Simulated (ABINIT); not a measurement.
## Zero-point renormalisation of the gap of KI by perturbation theory

Wanted: Fan–Migdal and Debye–Waller terms at the band edges of KI, and their convergence with the wavevector mesh.

Program: ABINIT 10.8.3. Level of theory: DFT LDA, scalar-relativistic, plane waves, PseudoDojo norm-conserving pseudopotentials. Results are calculated unless marked as measured.

This is a report of a sequence of runs, with most program output left out.

### 1. The starting structure

The structure is cubic, space group Pm-3m (No. 221). Conventional cell: a = 4.291 Å, b = 4.291 Å, c = 4.291 Å, α = 90.00°, β = 90.00°, γ = 90.00°. Nearest to K lie 8 I at 3.72 Å. Nearest to I lie 8 K at 3.72 Å. Farther neighbours and most contacts between anions are not listed.

### 2. Relaxation

Gaps and masses hang on the geometry, which is therefore relaxed at this level first.

relax.abi

```
# relaxation
ionmov 2
optcell 2
ecutsm 0.5
dilatmx 1.08
ntime 40
tolmxf 2.0d-06
tolvrs 1.0d-14
prtwf 0
prtden 0
chksymtnons 0

# basis, mesh and filling
ecut 36.0
ngkpt 4 4 4
nshiftk 1
shiftk 0.0 0.0 0.0
istwfk *1
occopt 1
nband 8
nstep 100
diemac 9.0
prtebands 0
prtgsr 0

# cell and atoms
acell 8.109186434 8.109186434 8.109186434
rprim 
    1.0 0.0 0.0
    0.0 1.0 0.0
    0.0 0.0 1.0
ntypat 2
znucl 19 53
natom 2
typat 1 2
xred 
    0.0 0.0 0.0
    0.5 0.5 0.5
pp_dirpath "./pseudo"
pseudos "K.upf, I.upf"
```

Launch:

```
$ OMP_NUM_THREADS=1 mpirun -n 4 abinit relax.abi > relax.log
```

Wall time 31 s (4 MPI ranks of Arm Neoverse V1, shared host); peak memory 0.09 GiB.

Relaxation path:

```
step  energy less that of the first step (eV)  largest force (eV/Å)  volume (Å³)
   1                                   0.0000                0.0000        79.02
   2                                  -0.0040                0.0000        78.62
   3                                  -0.0465                0.0000        68.54
   4                                  -0.0494                0.0000        70.76
   5                                  -0.0495                0.0000        70.42
   6                                  -0.0495                0.0000        70.40
```

```
conventional cell, symmetrised  before  after   change
                         a (Å)   4.291  4.129   -3.8 %
                         b (Å)   4.291  4.129   -3.8 %
                         c (Å)   4.291  4.129   -3.8 %
              volume (Å³/atom)   39.51  35.20  -10.9 %
```

The relaxed structure:

```xyz
2
Lattice="4.1291 0.0000 0.0000 0.0000 4.1291 0.0000 0.0000 0.0000 4.1291" Properties=species:S:1:pos:R:3 pbc="T T T"
K     0.0000    0.0000    0.0000
I     2.0646    2.0646    2.0646
```

This step gave:

```yaml
free_energy: -1171.2396 eV
volume_per_atom: 35.20 Å³
pressure: 4.88e-5 GPa
```

The cell shrank by 10.9 % in volume.

### 3. Ground state

The ground state, with its potential written out for the Sternheimer part of the self-energy.

gs.abi

```
# ground state
tolvrs 1.0d-16
prtden 1
prtwf 1

# basis, mesh and filling
ecut 36.0
ngkpt 4 4 4
nshiftk 1
shiftk 0.0 0.0 0.0
istwfk *1
occopt 1
nband 8
nstep 100
diemac 9.0
prtebands 0
prtgsr 0

# cell and atoms
acell 7.802875007 7.802875007 7.802875007
rprim 
    1.0 0.0 0.0
    0.0 1.0 0.0
    0.0 0.0 1.0
ntypat 2
znucl 19 53
natom 2
typat 1 2
xred 
    0.0 0.0 0.0
    0.5 0.5 0.5
pp_dirpath "./pseudo"
pseudos "K.upf, I.upf"

prtpot 1
```

Launch:

```
$ OMP_NUM_THREADS=1 mpirun -n 4 abinit gs.abi > gs.log
```

Run time: 7.3 s. Hardware: 4 MPI ranks; peak memory 0.09 GiB.

Numbers from this step:

```yaml
pressure: -0.006750 GPa
```

The run ends at a pressure of -0.01 GPa.

### 4. Phonons and first-order potentials

Phonons and first-order potentials on the 4×4×4 mesh, with the field response for the long-range dipole terms.

dfpt.abi

```
ndtset 11

# common to the responses
getwfk_filepath "gso_WFK"
nqpt 1
kptopt 3
rfphon 1
rfatpol 1 2
rfdir 1 1 1
tolvrs 1.0d-08
prtpot 1
prtwf 0
prepgkk 0

# d/dk
qpt1 0.0 0.0 0.0
kptopt1 2
rfphon1 0
rfelfd1 2
iscf1 -3
tolvrs1 0.0
tolwfr1 1.0d-18
prtwf1 1
prtpot1 0

# zone centre: displacements and field
qpt2 0.0 0.0 0.0
kptopt2 2
rfelfd2 3
getddk2 1

# the other wavevectors
qpt3 0.25 0.0 0.0
qpt4 0.5 0.0 0.0
qpt5 0.25 0.25 0.0
qpt6 0.5 0.25 0.0
qpt7 0.5 0.5 0.0
qpt8 0.25 0.25 0.25
qpt9 0.5 0.25 0.25
qpt10 0.5 0.5 0.25
qpt11 0.5 0.5 0.5
getwfq_filepath3 "gso_WFK"
getwfq_filepath4 "gso_WFK"
getwfq_filepath5 "gso_WFK"
getwfq_filepath6 "gso_WFK"
getwfq_filepath7 "gso_WFK"
getwfq_filepath8 "gso_WFK"
getwfq_filepath9 "gso_WFK"
getwfq_filepath10 "gso_WFK"
getwfq_filepath11 "gso_WFK"

# basis, mesh and filling
ecut 36.0
ngkpt 4 4 4
nshiftk 1
shiftk 0.0 0.0 0.0
istwfk *1
occopt 1
nband 8
nstep 100
diemac 9.0
prtebands 0
prtgsr 0

# cell and atoms
acell 7.802875007 7.802875007 7.802875007
rprim 
    1.0 0.0 0.0
    0.0 1.0 0.0
    0.0 0.0 1.0
ntypat 2
znucl 19 53
natom 2
typat 1 2
xred 
    0.0 0.0 0.0
    0.5 0.5 0.5
pp_dirpath "./pseudo"
pseudos "K.upf, I.upf"
```

Launch:

```
$ OMP_NUM_THREADS=1 mpirun -n 4 abinit dfpt.abi > dfpt.log
```

It took 11 min on 4 MPI ranks; peak memory 0.13 GiB; 42 min of CPU time.

ε∞:

```
3.86 0.00 0.00
0.00 3.86 0.00
0.00 0.00 3.86
```

The ε∞ is isotropic, 3.86.

### 5. Bands for the sum, k-mesh 4×4×4

The sum over wavevectors needs wavefunctions at k + q, with a few empty bands.

nscf4_18.abi

```
# bands on the mesh of the sum
iscf -2
getden_filepath "gso_DEN"
tolwfr 1.0d-16
nbdbuf 4
prtwf 1

# basis, mesh and filling
ecut 36.0
ngkpt 4 4 4
nshiftk 1
shiftk 0.0 0.0 0.0
istwfk *1
occopt 1
nband 22
nstep 100
diemac 9.0
prtebands 0
prtgsr 0

# cell and atoms
acell 7.802875007 7.802875007 7.802875007
rprim 
    1.0 0.0 0.0
    0.0 1.0 0.0
    0.0 0.0 1.0
ntypat 2
znucl 19 53
natom 2
typat 1 2
xred 
    0.0 0.0 0.0
    0.5 0.5 0.5
pp_dirpath "./pseudo"
pseudos "K.upf, I.upf"
```

Launch:

```
$ OMP_NUM_THREADS=1 mpirun -n 4 abinit nscf4_18.abi > nscf4_18.log
```

The job ended after 13 s (4 MPI ranks; peak memory 0.08 GiB).

Numbers from this step:

| Property | Result |
| --- | --- |
| gap on the mesh of this run | 3.292 eV |

### 6. The electron–phonon self-energy, k-mesh 4×4×4, fine mesh 4×4×4

The Fan–Migdal and Debye–Waller terms at the band edges. High empty bands enter by the Sternheimer equation, and the divergence of polar coupling at the zone centre is integrated analytically.

eph_q4.abi

```
# electron-phonon self-energy
optdriver 7
eph_task 4
getddb_filepath "merged_DDB"
getdvdb_filepath "merged_DVDB"
getwfk_filepath "nscf4_18o_WFK"
getpot_filepath "gso_POT"
ddb_ngqpt 4 4 4
eph_ngqpt_fine 4 4 4
eph_stern 1
eph_intmeth 1
zcut 0.01 eV
tmesh 0.0 100.0 9
gw_qprange 0
symsigma 1
eph_frohl_ntheta 12
nfreqsp 241
freqspmax 2.4 eV
prtphdos 0
mixprec 1
boxcutmin 1.1
tolwfr 1.0d-14

# basis, mesh and filling
ecut 36.0
ngkpt 4 4 4
nshiftk 1
shiftk 0.0 0.0 0.0
istwfk *1
occopt 1
nband 18
nstep 100
diemac 9.0
prtebands 0
prtgsr 0

# cell and atoms
acell 7.802875007 7.802875007 7.802875007
rprim 
    1.0 0.0 0.0
    0.0 1.0 0.0
    0.0 0.0 1.0
ntypat 2
znucl 19 53
natom 2
typat 1 2
xred 
    0.0 0.0 0.0
    0.5 0.5 0.5
pp_dirpath "./pseudo"
pseudos "K.upf, I.upf"
```

mrgddb.in

```
merged_DDB
merged
10
dfpto_DS2_DDB
dfpto_DS3_DDB
dfpto_DS4_DDB
dfpto_DS5_DDB
dfpto_DS6_DDB
dfpto_DS7_DDB
dfpto_DS8_DDB
dfpto_DS9_DDB
dfpto_DS10_DDB
dfpto_DS11_DDB
```

mrgdv.in

```
merged_DVDB
merged
36
dfpto_DS2_POT1
dfpto_DS2_POT4
dfpto_DS3_POT1
dfpto_DS3_POT2
dfpto_DS3_POT4
dfpto_DS3_POT5
dfpto_DS4_POT1
dfpto_DS4_POT2
dfpto_DS4_POT4
dfpto_DS4_POT5
dfpto_DS5_POT1
dfpto_DS5_POT3
dfpto_DS5_POT4
dfpto_DS5_POT6
dfpto_DS6_POT1
dfpto_DS6_POT2
dfpto_DS6_POT3
dfpto_DS6_POT4
dfpto_DS6_POT5
dfpto_DS6_POT6
dfpto_DS7_POT1
dfpto_DS7_POT3
dfpto_DS7_POT4
dfpto_DS7_POT6
dfpto_DS8_POT1
dfpto_DS8_POT4
dfpto_DS9_POT1
dfpto_DS9_POT2
dfpto_DS9_POT4
dfpto_DS9_POT5
dfpto_DS10_POT1
dfpto_DS10_POT3
dfpto_DS10_POT4
dfpto_DS10_POT6
dfpto_DS11_POT1
dfpto_DS11_POT4
```

Launch:

```
$ OMP_NUM_THREADS=1 mpirun -n 4 abinit eph_q4.abi > eph_q4.log
```

Wall time 7.2 s (4 MPI ranks); peak memory 0.09 GiB; 29 s of CPU time.

Bands 1 to 8 are filled; E_QP and Z are left blank where the level sits near a pole and the linearised equation fails. Self energy, by row:

```
T (K)   k1   k2  k3  band  E_KS (eV)  E_QP (eV)  E_QP - E_KS (eV)  Re Sigma(E_KS) (eV)  Im Sigma(E_KS) (eV)      Z  Fan-Migdal (eV)  Debye-Waller (eV)
    0  0.5  0.5   0     8      2.225      2.392             0.167                0.181               -0.001  0.925            0.013              0.167
    0  0.5  0.5   0     9       5.75      5.589             -0.16               -0.163                    0  0.984           -0.464              0.301
  300  0.5  0.5   0     8      2.225      2.356             0.131                0.182               -0.004  0.721           -1.608               1.79
  300  0.5  0.5   0     9       5.75      5.656            -0.094               -0.105               -0.001  0.896             -1.8              1.694
  600  0.5  0.5   0     8      2.225      2.335              0.11                0.196               -0.008  0.564           -3.375               3.57
  600  0.5  0.5   0     9       5.75      5.714            -0.036               -0.044               -0.002  0.812           -3.402              3.358
    0    0    0   0     6      1.788      1.813             0.025                0.044                 -0.1  0.566           -0.153              0.197
    0    0    0   0     7      1.788      1.813             0.025                0.044                 -0.1  0.566           -0.153              0.197
    0    0    0   0     8      1.788      1.813             0.025                0.044                 -0.1  0.566           -0.153              0.197
    0    0    0   0     9      5.517      5.342            -0.175               -0.177                    0  0.991           -0.496              0.319
  300    0    0   0     6      1.788          -                 -               -0.179               -0.231      -            -2.05              1.871
  300    0    0   0     7      1.788          -                 -               -0.179               -0.231      -            -2.05              1.871
  300    0    0   0     8      1.788          -                 -               -0.179               -0.231      -            -2.05              1.871
  300    0    0   0     9      5.517      5.305            -0.211               -0.226               -0.001  0.935           -2.515              2.289
  600    0    0   0     6      1.788          -                 -               -0.478               -0.408      -           -4.207              3.729
  600    0    0   0     7      1.788          -                 -               -0.478               -0.408      -           -4.207              3.729
  600    0    0   0     8      1.788          -                 -               -0.478               -0.408      -           -4.207              3.729
  600    0    0   0     9      5.517      5.266             -0.25               -0.285               -0.001  0.879           -4.835               4.55
```

Non-adiabatic Allen-Heine-Cardona theory, fixed cell. Table of shift of the fundamental gap, on the mass shell by temperature:

```
temperature (K)  shift of the fundamental gap, on the mass shell (meV)
              0                                                   -358
            100                                                   -363
            200                                                   -385
            300                                                   -408
            400                                                   -432
            500                                                   -456
            600                                                   -481
            700                                                   -506
            800                                                   -530
```

### 7. The electron–phonon self-energy, k-mesh 8×8×8, fine mesh 8×8×8

A denser mesh for the sum, with the potentials interpolated from the coarse one.

eph_q8.abi, as its differences from eph_q4.abi of step 6:

```diff
@@ -5,6 +5,6 @@
 getdvdb_filepath "merged_DVDB"
-getwfk_filepath "nscf4_18o_WFK"
+getwfk_filepath "nscf8_18o_WFK"
 getpot_filepath "gso_POT"
 ddb_ngqpt 4 4 4
-eph_ngqpt_fine 4 4 4
+eph_ngqpt_fine 8 8 8
 eph_stern 1
@@ -25,3 +25,3 @@
 ecut 36.0
-ngkpt 4 4 4
+ngkpt 8 8 8
 nshiftk 1
```

Launch:

```
$ OMP_NUM_THREADS=1 mpirun -n 4 abinit eph_q8.abi > eph_q8.log
```

Elapsed: 19 s, on 4 MPI ranks; peak memory 0.12 GiB.

Bands 1 to 8 are filled; E_QP and Z are left blank where the level sits near a pole and the linearised equation fails. Self energy, by row:

```
T (K)   k1   k2  k3  band  E_KS (eV)  E_QP (eV)  E_QP - E_KS (eV)  Re Sigma(E_KS) (eV)  Im Sigma(E_KS) (eV)      Z  Fan-Migdal (eV)  Debye-Waller (eV)
    0  0.5  0.5   0     8      2.225      2.315             0.091                0.109               -0.002  0.831           -0.059              0.168
    0  0.5  0.5   0     9       5.75      5.667            -0.083               -0.086                    0  0.967           -0.391              0.304
  300  0.5  0.5   0     8      2.225          -                 -                0.168               -0.011      -           -1.616              1.785
  300  0.5  0.5   0     9       5.75      5.703            -0.046               -0.055               -0.002  0.848            -1.86              1.805
  600  0.5  0.5   0     8      2.225          -                 -                0.253               -0.023      -           -3.307               3.56
  600  0.5  0.5   0     9       5.75      5.731            -0.019               -0.026               -0.004  0.737           -3.606               3.58
    0    0    0   0     6      1.788          -                 -                0.086               -0.094      -           -0.112              0.198
    0    0    0   0     7      1.788          -                 -                0.086               -0.094      -           -0.112              0.198
    0    0    0   0     8      1.788          -                 -                0.086               -0.094      -           -0.112              0.198
    0    0    0   0     9      5.517      5.421            -0.095               -0.097                    0  0.984           -0.419              0.322
  300    0    0   0     6      1.788      1.869             0.081                0.092               -0.253  0.885           -1.792              1.884
  300    0    0   0     7      1.788      1.869             0.081                0.092               -0.253  0.885           -1.792              1.884
  300    0    0   0     8      1.788      1.869             0.081                0.092               -0.253  0.885           -1.792              1.884
  300    0    0   0     9      5.517      5.371            -0.145               -0.159               -0.001  0.913           -2.527              2.368
  600    0    0   0     6      1.788          -                 -                0.084               -0.461      -           -3.669              3.754
  600    0    0   0     7      1.788          -                 -                0.084               -0.461      -           -3.669              3.754
  600    0    0   0     8      1.788          -                 -                0.084               -0.461      -           -3.669              3.754
  600    0    0   0     9      5.517       5.32            -0.197               -0.234               -0.002   0.84           -4.941              4.707
```

Non-adiabatic Allen-Heine-Cardona theory, fixed cell. The shift of the fundamental gap, on the mass shell by temperature:

```
temperature (K)  shift of the fundamental gap, on the mass shell (meV)
              0                                                   -206
            100                                                   -228
            200                                                   -276
            300                                                   -327
            400                                                   -380
            500                                                   -434
            600                                                   -487
            700                                                   -541
            800                                                   -595
```

On the mass shell the zero-point shift moves by +152 meV from the mesh before.

### 8. Self-energy, k-mesh 16×16×16, fine mesh 16×16×16

eph_q16.abi, as its differences from eph_q8.abi of step 7:

```diff
@@ -5,6 +5,6 @@
 getdvdb_filepath "merged_DVDB"
-getwfk_filepath "nscf8_18o_WFK"
+getwfk_filepath "nscf16_18o_WFK"
 getpot_filepath "gso_POT"
 ddb_ngqpt 4 4 4
-eph_ngqpt_fine 8 8 8
+eph_ngqpt_fine 16 16 16
 eph_stern 1
@@ -25,3 +25,3 @@
 ecut 36.0
-ngkpt 8 8 8
+ngkpt 16 16 16
 nshiftk 1
```

Launch:

```
$ OMP_NUM_THREADS=1 mpirun -n 4 abinit eph_q16.abi > eph_q16.log
```

Wall time 82 s (4 MPI ranks); peak memory 0.21 GiB; 5.4 min of CPU time.

Bands 1 to 8 are filled; E_QP and Z are left blank where the level sits near a pole and the linearised equation fails. Self energy, by row:

```
T (K)   k1   k2  k3  band  E_KS (eV)  E_QP (eV)  E_QP - E_KS (eV)  Re Sigma(E_KS) (eV)  Im Sigma(E_KS) (eV)      Z  Fan-Migdal (eV)  Debye-Waller (eV)
    0  0.5  0.5   0     8      2.225      2.279             0.054                 0.08               -0.005  0.678           -0.088              0.169
    0  0.5  0.5   0     9       5.75      5.703            -0.047               -0.053               -0.001   0.89           -0.358              0.305
  300  0.5  0.5   0     8      2.225          -                 -                0.162               -0.062      -           -1.668              1.831
  300  0.5  0.5   0     9       5.75      5.719            -0.031               -0.047               -0.007  0.653           -1.904              1.857
  600  0.5  0.5   0     8      2.225          -                 -                0.277               -0.141      -           -3.375              3.652
  600  0.5  0.5   0     9       5.75          -                 -               -0.052               -0.015      -           -3.734              3.683
    0    0    0   0     6      1.788          -                 -                0.093               -0.084      -           -0.106              0.199
    0    0    0   0     7      1.788          -                 -                0.093               -0.084      -           -0.106              0.199
    0    0    0   0     8      1.788          -                 -                0.093               -0.084      -           -0.106              0.199
    0    0    0   0     9      5.517      5.459            -0.058                -0.06                    0  0.953           -0.383              0.323
  300    0    0   0     6      1.788          -                 -                0.176               -0.281      -           -1.756              1.933
  300    0    0   0     7      1.788          -                 -                0.176               -0.281      -           -1.756              1.933
  300    0    0   0     8      1.788          -                 -                0.176               -0.281      -           -1.756              1.933
  300    0    0   0     9      5.517      5.405            -0.111               -0.137               -0.002  0.813            -2.57              2.432
  600    0    0   0     6      1.788          -                 -                0.279               -0.533      -           -3.573              3.852
  600    0    0   0     7      1.788          -                 -                0.279               -0.533      -           -3.573              3.852
  600    0    0   0     8      1.788          -                 -                0.279               -0.533      -           -3.573              3.852
  600    0    0   0     9      5.517      5.359            -0.158               -0.231               -0.005  0.683           -5.068              4.836
```

Non-adiabatic Allen-Heine-Cardona theory, fixed cell. Shift of the fundamental gap, on the mass shell against temperature:

```
temperature (K)  shift of the fundamental gap, on the mass shell (meV)
              0                                                   -140
            100                                                   -169
            200                                                   -231
            300                                                   -299
            400                                                   -368
            500                                                   -439
            600                                                   -508
            700                                                   -579
            800                                                   -648
```

On the mass shell the zero-point shift moves by +66 meV from the mesh before.

### 9. Bands for the sum, k-mesh 24×24×24

The geometry of step 5 again, with the k-mesh changed.

nscf24_18.abi, as its differences from nscf4_18.abi of step 5:

```diff
@@ -9,3 +9,3 @@
 ecut 36.0
-ngkpt 4 4 4
+ngkpt 24 24 24
 nshiftk 1
```

The mesh is denser.

Launch:

```
$ OMP_NUM_THREADS=1 mpirun -n 4 abinit nscf24_18.abi > nscf24_18.log
```

It took 6.2 min on 4 MPI ranks; peak memory 0.26 GiB; 25 min of CPU time.

[end of part 1 of 2]

[Launcher and loader lines and one remark on files are left out of these logs.]

[Logs are printed without paths, hosts, clocks, repeated set-up lines and the standing remarks that a program may print on its own settings, such as how far it seeks lower states.]

[Hosts, paths, dates, database ids (printed as entryN), source tags and the programs' standing remarks are cut or masked in the printed files.]
